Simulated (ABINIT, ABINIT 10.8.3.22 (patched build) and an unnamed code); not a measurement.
**Do two plane-wave codes agree on RbCaH3 (Pm-3m)?**

Aim: repeat a many-body step on RbCaH3 (Pm-3m) in a second program.

Method: LDA and many-body steps on it, plane waves, in ABINIT 10.8.3.22 (patched build) and the unnamed code.

## Step 1: Set-up

It takes space group Pm-3m (No. 221, cubic). The conventional cell has a = 4.547 Å, b = 4.547 Å, c = 4.547 Å, α = 90.00°, β = 90.00°, γ = 90.00°. Nearest to Rb lie 12 H at 3.22 Å. Ca has 6 H at 2.27 Å nearest. H has 2 Ca at 2.27 Å and 8 H at 3.22 Å and 4 Rb at 3.22 Å nearest. Farther neighbours are not listed.

Structure file:

```cif
data_structure
_symmetry_space_group_name_H-M 'P 1'
_symmetry_Int_Tables_number 1
_cell_length_a 4.5470
_cell_length_b 4.5470
_cell_length_c 4.5470
_cell_angle_alpha 90.000
_cell_angle_beta 90.000
_cell_angle_gamma 90.000
_cell_volume 94.01
loop_
_atom_site_label
_atom_site_type_symbol
_atom_site_fract_x
_atom_site_fract_y
_atom_site_fract_z
_atom_site_occupancy
Rb1 Rb 0.00000 0.00000 0.00000 1
Ca2 Ca 0.50000 0.50000 0.50000 1
H3 H 0.00000 0.50000 0.50000 1
H4 H 0.50000 0.00000 0.50000 1
H5 H 0.50000 0.50000 0.00000 1
```

The cell and positions come from the Crystallography Open Database and are kept as given unless a step says otherwise.

## Step 2: Empty states on the mesh, 2×2×2 mesh, 179 bands

This step: ABINIT 10.8.3.22 (patched build); DFT, LDA, plane waves, norm-conserving pseudopotentials.

The sums over transitions need many empty states on a uniform mesh; this step solves for them.

File run.abi:

```
acell 3*1.0 Angstrom
rprim 
  4.547000000000 0.000000000000 0.000000000000
  0.000000000000 4.547000000000 0.000000000000
  0.000000000000 0.000000000000 4.547000000000
ntypat 3
znucl 37 20 1
natom 5
typat 1 2 3 3 3
xred 
  0.000000000000 0.000000000000 0.000000000000
  0.500000000000 0.500000000000 0.500000000000
  0.000000000000 0.500000000000 0.500000000000
  0.500000000000 0.000000000000 0.500000000000
  0.500000000000 0.500000000000 0.000000000000
pp_dirpath "pseudos"
pseudos "Rb.upf, Ca.upf, H.upf"
ecut 31
ngkpt 2 2 2
nshiftk 1
shiftk 0 0 0
kptopt 1
chksymbreak 0
iscf -2
irdden 1
istwfk *1
nband 179
nbdbuf 16
tolwfr 1e-09
nstep 60
prtvol 0
indata_prefix "in"
outdata_prefix "out"
tmpdata_prefix "tmp"
```

Command:

```bash
abinit run.abi > log
```

Numbers of over 12 decimals in the logs are rounded to 6 here.

What it wrote:

```text
.Version 10.8.3.22 of ABINIT. v10.8.2 released Aug 2026.

 Symmetries : space group Pm -3 m (#221); Bravais cP (primitive cubic)
[... echo of the input left out ...]
== DATASET  1 ==================================================================
-   mpi_nproc: 1, omp_nthreads: -1 (-1 if OMP is not activated)

--- !DatasetInfo
iteration_state: {dtset: 1, }
dimensions: {natom: 5, nkpt: 4, mband: 179, nsppol: 1, nspinor: 1, nspden: 1, mpw: 5248, }
cutoff_energies: {ecut:  31.0, pawecutdg:  -1.0, }
[...]
2.65098    2.65098    2.65129    2.65129    2.65129    2.67827    2.67827    2.67827
   2.73937    2.75375    2.75375    2.75376    2.77345    2.78338    2.78338    2.78351
   2.79191    2.79195    2.83092
 prteigrs : prtvol=0 or 1, do not print more k-points.

== END DATASET(S) ==============================================================
================================================================================

 -outvars: echo values of variables after computation  --------
            nband         179
             nkpt           4
          spgroup         221
 [... the other variables as echoed above ...]

 Calculation completed.
```

The job ended after 1.9 min (1 MPI rank of Arm Neoverse V2, shared host; peak memory 0.14 GiB).

Numbers from this step:

```yaml
gap: 2.932 eV
k_of_the_valence_top: 0.5, 0.5, 0
k_of_the_conduction_bottom: 0.5, 0.5, 0
least_direct_gap: 2.932 eV
k_points_computed: 4
lowest_point_of_the_top_converged_band_above_the_valence_top: 72.3230 eV
```

On this mesh the gap is 2.932 eV.

The density comes from a self-consistent run that is not shown.

## Step 3: Screening, 2×2×2 mesh, 73 bands, screening to 114.3 eV

The RPA dielectric matrix is built and inverted for each q.

This step: RPA screening on LDA, plane waves, norm-conserving pseudopotentials.

run.abi: that of step 2 with these lines changed.

```diff
@@ -23,10 +23,11 @@
 chksymbreak 0
-iscf -2
-irdden 1
 istwfk *1
-nband 179
-nbdbuf 16
-tolwfr 1e-09
-nstep 60
-prtvol 0
+occopt 1
+irdwfk 1
+optdriver 3
+nband 73
+ecuteps 4.2
+inclvkb 2
+awtr 1
+symchi 1
 indata_prefix "in"
```

Command:

```bash
abinit run.abi > log
```

What it wrote:

```text
.Version 10.8.3.22 of ABINIT. v10.8.2 released Aug 2026.

 Symmetries : space group Pm -3 m (#221); Bravais cP (primitive cubic)
[... echo of the input left out ...]
== DATASET  1 ==================================================================
-   mpi_nproc: 1, omp_nthreads: -1 (-1 if OMP is not activated)

--- !DatasetInfo
iteration_state: {dtset: 1, }
dimensions: {natom: 5, nkpt: 4, mband: 73, nsppol: 1, nspinor: 1, nspden: 1, mpw: 5248, }
cutoff_energies: {ecut:  31.0, pawecutdg:  -1.0, }
electrons: {nelect:   2.20000000E+01, charge:   0.00000000E+00, occopt:   1.00000000E+00, tsmear:   1.00000000E-02, }

 SCREENING: Calculation of the susceptibility and dielectric matrices

 Based on a program developped by R.W. Godby, V. Olevano, G. Onida, and L. Reining.
 Incorporated in ABINIT by V. Olevano, G.-M. Rignanese, and M. Torrent.
.Using double precision arithmetic ; gwpc =  8

[... cell and pseudopotentials left out ...]
--------------------------------------------------------------------------------

 ==== K-mesh for the wavefunctions ====
 Number of points in the irreducible wedge :     4
[... list of points left out ...]
 Together with 48 symmetry operations and time-reversal symmetry
 yields     8 points in the full Brillouin Zone.

 ==== Q-mesh for the screening function ====
 Number of points in the irreducible wedge :     4
[... list of points left out ...]
 Together with 48 symmetry operations and time-reversal symmetry
 yields     8 points in the full Brillouin Zone.

 setmesh: FFT mesh size selected  =    30x   30x   30
          total number of points  =        27000

 vcoul_init : cutoff-mode = AUXILIARY_FUNCTION
 q-points for optical limit:   1
     1)      0.000010    0.000020    0.000030

- screening: taking advantage of time-reversal symmetry
- Maximum band index for partially occupied states nbvw = 11
- Remaining bands to be divided among processors   nbcw = 62
- Number of bands treated by each node ~62

 Number of electrons calculated from density =   22.0000; Expected =   22.0000
 average of density, n =  0.034678
 r_s =    1.9023
 omega_plasma =   17.9631 [eV]

 calculating chi0 at frequencies [eV] :
  1    0.000000E+00    0.000000E+00
  2    0.000000E+00    1.796310E+01

--------------------------------------------------------------------------------
  q-point number  1        q = ( 0.000000, 0.000000, 0.000000) [r.l.u.]
--------------------------------------------------------------------------------
[... chi0 elements left out ...]
 For q-point:  0.000010 0.000020 0.000030
  dielectric constant =   3.8036
  dielectric constant without local fields =   4.2891

  Average fulfillment of the sum rule on Im[epsilon] for q-point    1 :     64.83  [%]
[... wings left out ...]
  q-point number  2        q = ( 0.500000, 0.000000, 0.000000) [r.l.u.]
--------------------------------------------------------------------------------
[... chi0 elements left out ...]
  Average fulfillment of the sum rule on Im[epsilon] for q-point    2 :     72.84  [%]

 [... 2 further q-points ...]
```

The job ended after 11 s (1 MPI rank; peak memory 0.24 GiB).

This step gave:

```yaml
eps_infinity_with_local_fields_on_this_mesh_along_the_program_s_q_direction: 3.804
the_same_without_local_fields: 4.289
plasma_frequency: 17.96 eV
plane_waves_in_the_screening_matrix: 251
```

Local fields lower ε∞ by 11 %. On a Γ-centred mesh this coarse the value itself is usually too large, while a short band sum pulls it down.

## Step 4: ABINIT, norm-conserving, Godby-Needs plasmon pole

The self-energy is evaluated for the states that the input lists, and the levels follow from it, in one-shot runs by the linearised quasiparticle equation.

This step: G0W0 on LDA, plane waves, norm-conserving pseudopotentials.

run.abi: that of step 3 with these lines changed.

```diff
@@ -26,8 +26,17 @@
 irdwfk 1
-optdriver 3
+optdriver 4
 nband 73
+gwcalctyp 0
+ecutsigx 31
+symsigma 1
+nkptgw 2
+kptgw 
+  0.5000000000 0.5000000000 0.0000000000
+  0.0000000000 0.0000000000 0.0000000000
+bdgw 
+  10 14
+  10 14
 ecuteps 4.2
-inclvkb 2
-awtr 1
-symchi 1
+irdscr 1
+ppmodel 1
 indata_prefix "in"
```

Command:

```bash
abinit run.abi > log
```

What it wrote:

```text
.Version 10.8.3.22 of ABINIT. v10.8.2 released Aug 2026.

 Symmetries : space group Pm -3 m (#221); Bravais cP (primitive cubic)
[... echo of the input left out ...]
== DATASET  1 ==================================================================
-   mpi_nproc: 1, omp_nthreads: -1 (-1 if OMP is not activated)

--- !DatasetInfo
iteration_state: {dtset: 1, }
dimensions: {natom: 5, nkpt: 4, mband: 73, nsppol: 1, nspinor: 1, nspden: 1, mpw: 5248, }
cutoff_energies: {ecut:  31.0, pawecutdg:  -1.0, }
electrons: {nelect:   2.20000000E+01, charge:   0.00000000E+00, occopt:   1.00000000E+00, tsmear:   1.00000000E-02, }

 SIGMA: Calculation of the GW corrections

 Based on a program developped by R.W. Godby, V. Olevano, G. Onida, and L. Reining.
 Incorporated in ABINIT by V. Olevano, G.-M. Rignanese, and M. Torrent.
.Using double precision arithmetic ; gwpc =  8

[... cell and pseudopotentials left out ...]
--------------------------------------------------------------------------------

 ==== K-mesh for the wavefunctions ====
 Number of points in the irreducible wedge :     4
[... list of points left out ...]
 Together with 48 symmetry operations and time-reversal symmetry
 yields     8 points in the full Brillouin Zone.

 ==== Q-mesh for screening function ====
 Number of points in the irreducible wedge :     4
[... list of points left out ...]
 Together with 48 symmetry operations and time-reversal symmetry
 yields     8 points in the full Brillouin Zone.

 vcoul_init : cutoff-mode = AUXILIARY_FUNCTION
 q-points for optical limit:   1
     1)      0.000010    0.000020    0.000030
 setmesh: FFT mesh size selected  =    45x   45x   45
          total number of points  =        91125

 Number of electrons calculated from density =   22.0000; Expected =   22.0000
 average of density, n =  0.034678
 r_s =    1.9023
 omega_plasma =   17.9631 [eV]

 === KS Band Gaps ===
  >>>> For spin  1
   Minimum direct gap =   2.9320 [eV], located at k-point      :   0.5000  0.5000  0.0000
   Fundamental gap    =   2.9320 [eV], Top of valence bands at :   0.5000  0.5000  0.0000
                                       Bottom of conduction at :   0.5000  0.5000  0.0000
 SIGMA fundamental parameters:
 PLASMON POLE MODEL  1
 number of plane-waves for SigmaX                 5185
 number of plane-waves for SigmaC and W            251
 number of plane-waves for wavefunctions          5185
 number of bands                                    73
 number of independent spin polarizations            1
 number of spinorial components                      1
 number of k-points in IBZ                           4
 number of q-points in IBZ                           4
 number of symmetry operations                      48
 number of k-points in BZ                            8
 number of q-points in BZ                            8
 number of frequencies for dSigma/dE                 9
 frequency step for dSigma/dE [eV]                0.25
 number of omega for Sigma on real axis              0
 max omega for Sigma on real axis  [eV]           0.00
 zcut for avoiding poles [eV]                     0.10

 EPSILON^-1 parameters (SCR file):
 dimension of the eps^-1 matrix on file            251
 dimension of the eps^-1 matrix used               251
 number of plane-waves for wavefunctions          5185
 number of bands                                    73
 number of q-points in IBZ                           4
 number of frequencies                               2
 number of real frequencies                          1
 number of imag frequencies                          1

 matrix elements of self-energy operator (all in [eV])

 Perturbative Calculation

--- !SelfEnergy_ee
iteration_state: {dtset: 1, }
kpoint     : [   0.500,    0.500,    0.000, ]
spin       : 1
KS_gap     :    2.932
QP_gap     :    5.383
Delta_QP_KS:    2.451
data: !SigmaeeData |
     Band     E0 <VxcDFT>   SigX SigC(E0)      Z dSigC/dE  Sig(E)    E-E0       E
       10  -0.178 -10.559 -14.030   2.094   0.778  -0.285 -11.630  -1.071  -1.249
       11  -0.178 -10.559 -14.030   2.094   0.778  -0.285 -11.630  -1.071  -1.249
       12   2.754  -8.603  -3.729  -3.195   0.822  -0.217  -7.223   1.380   4.134
       13   4.654 -11.039  -4.859  -3.623   0.803  -0.246  -8.987   2.051   6.706
       14   4.654 -11.039  -4.859  -3.623   0.803  -0.246  -8.987   2.051   6.706

--- !SelfEnergy_ee
iteration_state: {dtset: 1, }
kpoint     : [   0.000,    0.000,    0.000, ]
spin       : 1
KS_gap     :    6.262
QP_gap     :    9.605
Delta_QP_KS:    3.343
data: !SigmaeeData |
     Band     E0 <VxcDFT>   SigX SigC(E0)      Z dSigC/dE  Sig(E)    E-E0       E
       10  -0.543 -10.628 -13.684   1.987   0.775  -0.290 -11.456  -0.829  -1.372
       11  -0.543 -10.628 -13.684   1.987   0.775  -0.290 -11.456  -0.829  -1.372
       12   5.719 -13.158  -5.920  -4.019   0.781  -0.280 -10.644   2.514   8.233
       13   5.719 -13.158  -5.920  -4.019   0.781  -0.280 -10.644   2.514   8.233
       14   5.719 -13.158  -5.920  -4.019   0.781  -0.280 -10.644   2.514   8.233

== END DATASET(S) ==============================================================
================================================================================

 -outvars: echo values of variables after computation  --------
           etotal      0.0000000000E+00
            nband          73
             nkpt           4
          spgroup         221
 [... the other variables as echoed above ...]

 Calculation completed.
```

Elapsed: 12 s, on 1 MPI rank; peak memory 0.25 GiB.

This step gave:

```
G0W0 gap on the points computed              : 5.383 eV
starting gap on the mesh                     : 2.932 eV
k of the valence top                         : 0.5, 0.5, 0
k of the conduction bottom                   : 0.5, 0.5, 0
Z at the valence top                         : 0.778
Z at the conduction bottom                   : 0.822
least direct G0W0 gap on the computed points : 5.383 eV
```

The gap on the mesh goes from 2.93 eV to 5.38 eV, a correction of +2.45 eV.

## Step 5: Screening, 2×2×2 mesh, 73 bands, screening to 114.3 eV

This step: RPA screening on LDA, plane waves, norm-conserving pseudopotentials.

run.abi: that of step 4 with these lines changed.

```diff
@@ -26,17 +26,14 @@
 irdwfk 1
-optdriver 4
+optdriver 3
 nband 73
-gwcalctyp 0
-ecutsigx 31
-symsigma 1
-nkptgw 2
-kptgw 
-  0.5000000000 0.5000000000 0.0000000000
-  0.0000000000 0.0000000000 0.0000000000
-bdgw 
-  10 14
-  10 14
 ecuteps 4.2
-irdscr 1
-ppmodel 1
+inclvkb 2
+awtr 1
+symchi 1
+gwcalctyp 2
+nfreqre 16
+freqremax 40 eV
+nfreqim 8
+spmeth 1
+nomegasf 120
 indata_prefix "in"
```

Command:

```bash
abinit run.abi > log
```

What it wrote:

```text
.Version 10.8.3.22 of ABINIT. v10.8.2 released Aug 2026.

 Symmetries : space group Pm -3 m (#221); Bravais cP (primitive cubic)
[... echo of the input left out ...]
== DATASET  1 ==================================================================
-   mpi_nproc: 1, omp_nthreads: -1 (-1 if OMP is not activated)

--- !DatasetInfo
iteration_state: {dtset: 1, }
dimensions: {natom: 5, nkpt: 4, mband: 73, nsppol: 1, nspinor: 1, nspden: 1, mpw: 5248, }
cutoff_energies: {ecut:  31.0, pawecutdg:  -1.0, }
electrons: {nelect:   2.20000000E+01, charge:   0.00000000E+00, occopt:   1.00000000E+00, tsmear:   1.00000000E-02, }

 SCREENING: Calculation of the susceptibility and dielectric matrices

 Based on a program developped by R.W. Godby, V. Olevano, G. Onida, and L. Reining.
 Incorporated in ABINIT by V. Olevano, G.-M. Rignanese, and M. Torrent.
.Using double precision arithmetic ; gwpc =  8

[... cell and pseudopotentials left out ...]
--------------------------------------------------------------------------------

 ==== K-mesh for the wavefunctions ====
 Number of points in the irreducible wedge :     4
[... list of points left out ...]
 Together with 48 symmetry operations and time-reversal symmetry
 yields     8 points in the full Brillouin Zone.

 ==== Q-mesh for the screening function ====
 Number of points in the irreducible wedge :     4
[... list of points left out ...]
 Together with 48 symmetry operations and time-reversal symmetry
 yields     8 points in the full Brillouin Zone.

 setmesh: FFT mesh size selected  =    30x   30x   30
          total number of points  =        27000

 vcoul_init : cutoff-mode = AUXILIARY_FUNCTION
 q-points for optical limit:   1
     1)      0.000010    0.000020    0.000030

- screening: taking advantage of time-reversal symmetry
- Maximum band index for partially occupied states nbvw = 11
- Remaining bands to be divided among processors   nbcw = 62
- Number of bands treated by each node ~62

 Number of electrons calculated from density =   22.0000; Expected =   22.0000
 average of density, n =  0.034678
 r_s =    1.9023
 omega_plasma =   17.9631 [eV]

 calculating chi0 at frequencies [eV] :
  1    0.000000E+00    0.000000E+00
  2    2.666667E+00    0.000000E+00
  3    5.333333E+00    0.000000E+00
[...]
23    0.000000E+00    4.574888E+01
 24    0.000000E+00    6.441492E+01

--------------------------------------------------------------------------------
  q-point number  1        q = ( 0.000000, 0.000000, 0.000000) [r.l.u.]
--------------------------------------------------------------------------------
[... chi0 elements left out ...]
  [... further frequencies ...]

 No. of calculated frequencies >  15, stop printing
 For q-point:  0.000010 0.000020 0.000030
  dielectric constant =   3.8149
  dielectric constant without local fields =   4.3032

  Average fulfillment of the sum rule on Im[epsilon] for q-point    1 :     64.83  [%]
[... wings left out ...]
  q-point number  2        q = ( 0.500000, 0.000000, 0.000000) [r.l.u.]
--------------------------------------------------------------------------------
[... chi0 elements left out ...]
  [... further frequencies ...]

 No. of calculated frequencies >  15, stop printing
  Average fulfillment of the sum rule on Im[epsilon] for q-point    2 :     72.84  [%]

 [... 2 further q-points ...]
```

Elapsed: 15 s, on 1 MPI rank; peak memory 0.38 GiB.

Numbers from this step:

| Quantity | Value |
| --- | --- |
| ε∞ with local fields, on this mesh, along the program's q direction | 3.815 |
| the same without local fields | 4.303 |
| plasma frequency | 17.96 eV |
| plane waves in the screening matrix | 251 |

(Continued in part 2 of 2.)

[Paths, hosts, dates, memory and timing lines, banners, echoed tables and standing remarks are left out of the program output.]

[Logs are printed without paths, hosts, clocks, repeated set-up lines and the standing remarks that a program may print on its own settings, such as how far it seeks lower states.]

[Runs of the session that timed out or met a known fault of the program may be left out.]

[Hosts, paths, dates, database ids (printed as entryN), source tags and the programs' standing remarks are cut or masked in the printed files.]

[G0W0 gaps are taken among the corrected bands and points alone; a level outside them can change the order at an edge.]

[Where the unnamed code stands beside ABINIT at settings called matched, ABINIT's density can come from a denser mesh and the files from another edition; pairs whose starting gaps differed by over 0.03 eV were left out, so agreement reads better than it is.]
